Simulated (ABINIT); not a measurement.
An input for ABINIT 10.8.3.22 (patched build) (Ca2Pb (Fm-3m)):

```
acell 3*1.0 Angstrom
rprim 
  0.000000000000 3.801573480000 3.801573480000
  3.801573480000 0.000000000000 3.801573480000
  3.801573480000 3.801573480000 0.000000000000
ntypat 2
znucl 20 82
natom 3
typat 1 1 2
xred 
  0.750000000000 0.750000000000 0.750000000000
  0.250000000000 0.250000000000 0.250000000000
  0.000000000000 0.000000000000 0.000000000000
pp_dirpath "pseudos"
pseudos "Ca.upf, Pb.upf"
ecut 28
ngkpt 2 2 2
nshiftk 1
shiftk 0 0 0
kptopt 1
chksymbreak 0
iscf -2
irdden 1
istwfk *1
nband 57
nbdbuf 4
tolwfr 1e-09
nstep 60
prtvol 0
indata_prefix "in"
outdata_prefix "out"
tmpdata_prefix "tmp"
```

```sh
abinit run.abi > log
```

Question: Estimate wall time and host memory on 1 MPI rank of Arm Neoverse V2, shared host.

It took 28 s; on shared hardware allow 14 s to 55 s. Peak host memory was 0.08 GiB.

[Paths, hosts, dates, memory and timing lines, banners, echoed tables and standing remarks are left out of the program output.]

[Logs are printed without paths, hosts, clocks, repeated set-up lines and the standing remarks that a program may print on its own settings, such as how far it seeks lower states.]

[Runs of the session that timed out or met a known fault of the program may be left out.]

[Hosts, paths, dates, database ids (printed as entryN), source tags and the programs' standing remarks are cut or masked in the printed files.]

[G0W0 gaps are taken among the corrected bands and points alone; a level outside them can change the order at an edge.]

[Where the unnamed code stands beside ABINIT at settings called matched, ABINIT's density can come from a denser mesh and the files from another edition; pairs whose starting gaps differed by over 0.03 eV were left out, so agreement reads better than it is.]
